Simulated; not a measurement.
# Cs2TiF6: which shell does photoemission see at 40.8 and 1486.7 eV? (PBE)

The valence band of Cs2TiF6 mixes several shells. Work out by hand which one leads the spectrum's area at each photon energy.

Filled states come from the projected DOS of the program (PBE, plane waves); cross sections σ and asymmetry parameters β are those of free atoms in a Dirac–Hartree–Slater calculation. A shell's area is states × σ × angular factor, which is 1 − β·P₂(cos θ)/2 for unpolarised light, with θ = 90° from the beam and P₂ = -0.500.

**At 40.8 eV** (states counted from 21.5 eV below the zero; other shells add 4.8 to the products' sum of 84.5):

| shell | filled states a cell | cross section (Mb an electron) | β | angular factor | product | share by hand (%) | share in the simulated spectrum (%) |
| --- | --- | --- | --- | --- | --- | --- | --- |
| Cs 5s | 3.87 | 0.0432 | 1.34 | 1.33 | 0.223 | 0 | 0 |
| Cs 5p | 10.56 | 0.329 | 1.52 | 1.38 | 4.79 | 6 | 6 |
| F 2s | 11.31 | 0.251 | 2.00 | 1.50 | 4.25 | 5 | 5 |
| F 2p | 33.44 | 1.63 | 1.18 | 1.29 | 70.4 | 83 | 83 |

**At 1486.7 eV** (states counted from 21.5 eV below the zero; other shells add 0.00053 to the products' sum of 0.0537):

| shell | filled states a cell | cross section (Mb an electron) | β | angular factor | product | share by hand (%) | share in the simulated spectrum (%) |
| --- | --- | --- | --- | --- | --- | --- | --- |
| Cs 5s | 3.87 | 0.00126 | 1.98 | 1.50 | 0.00726 | 14 | 14 |
| Cs 5p | 10.56 | 0.00114 | 1.73 | 1.43 | 0.0172 | 32 | 32 |
| F 2s | 11.31 | 0.00141 | 2.00 | 1.50 | 0.024 | 45 | 45 |
| F 2p | 33.44 | 0.000125 | 0.60 | 1.15 | 0.00482 | 9 | 9 |

F 2p leads at 40.8 eV and F 2s at 1486.7 eV. Between the two energies σ of F 2p changes by a factor 7.7e-5 and that of F 2s by 0.0056, so their ratio moves 73-fold in favour of the second. The simulated spectrum uses the same rule on the energy-resolved DOS, so the two share columns agree within a few points.

Only crystals where the two columns agree within 4 points and the lead is clear are worked in this form. Free-atom cross sections ignore the solid's final states, no escape depth or background enters, and the count of states a shell hangs on the projection.

Run time: 39 s on 4 threads of Intel Xeon at 2.60GHz (Ice Lake), shared host (SCF, bands and DOS, PBE, spin-polarised, Cs2TiF6, 9 atoms, k-mesh 3×3×6, cutoff 420 eV, dense mesh 12×12×8).
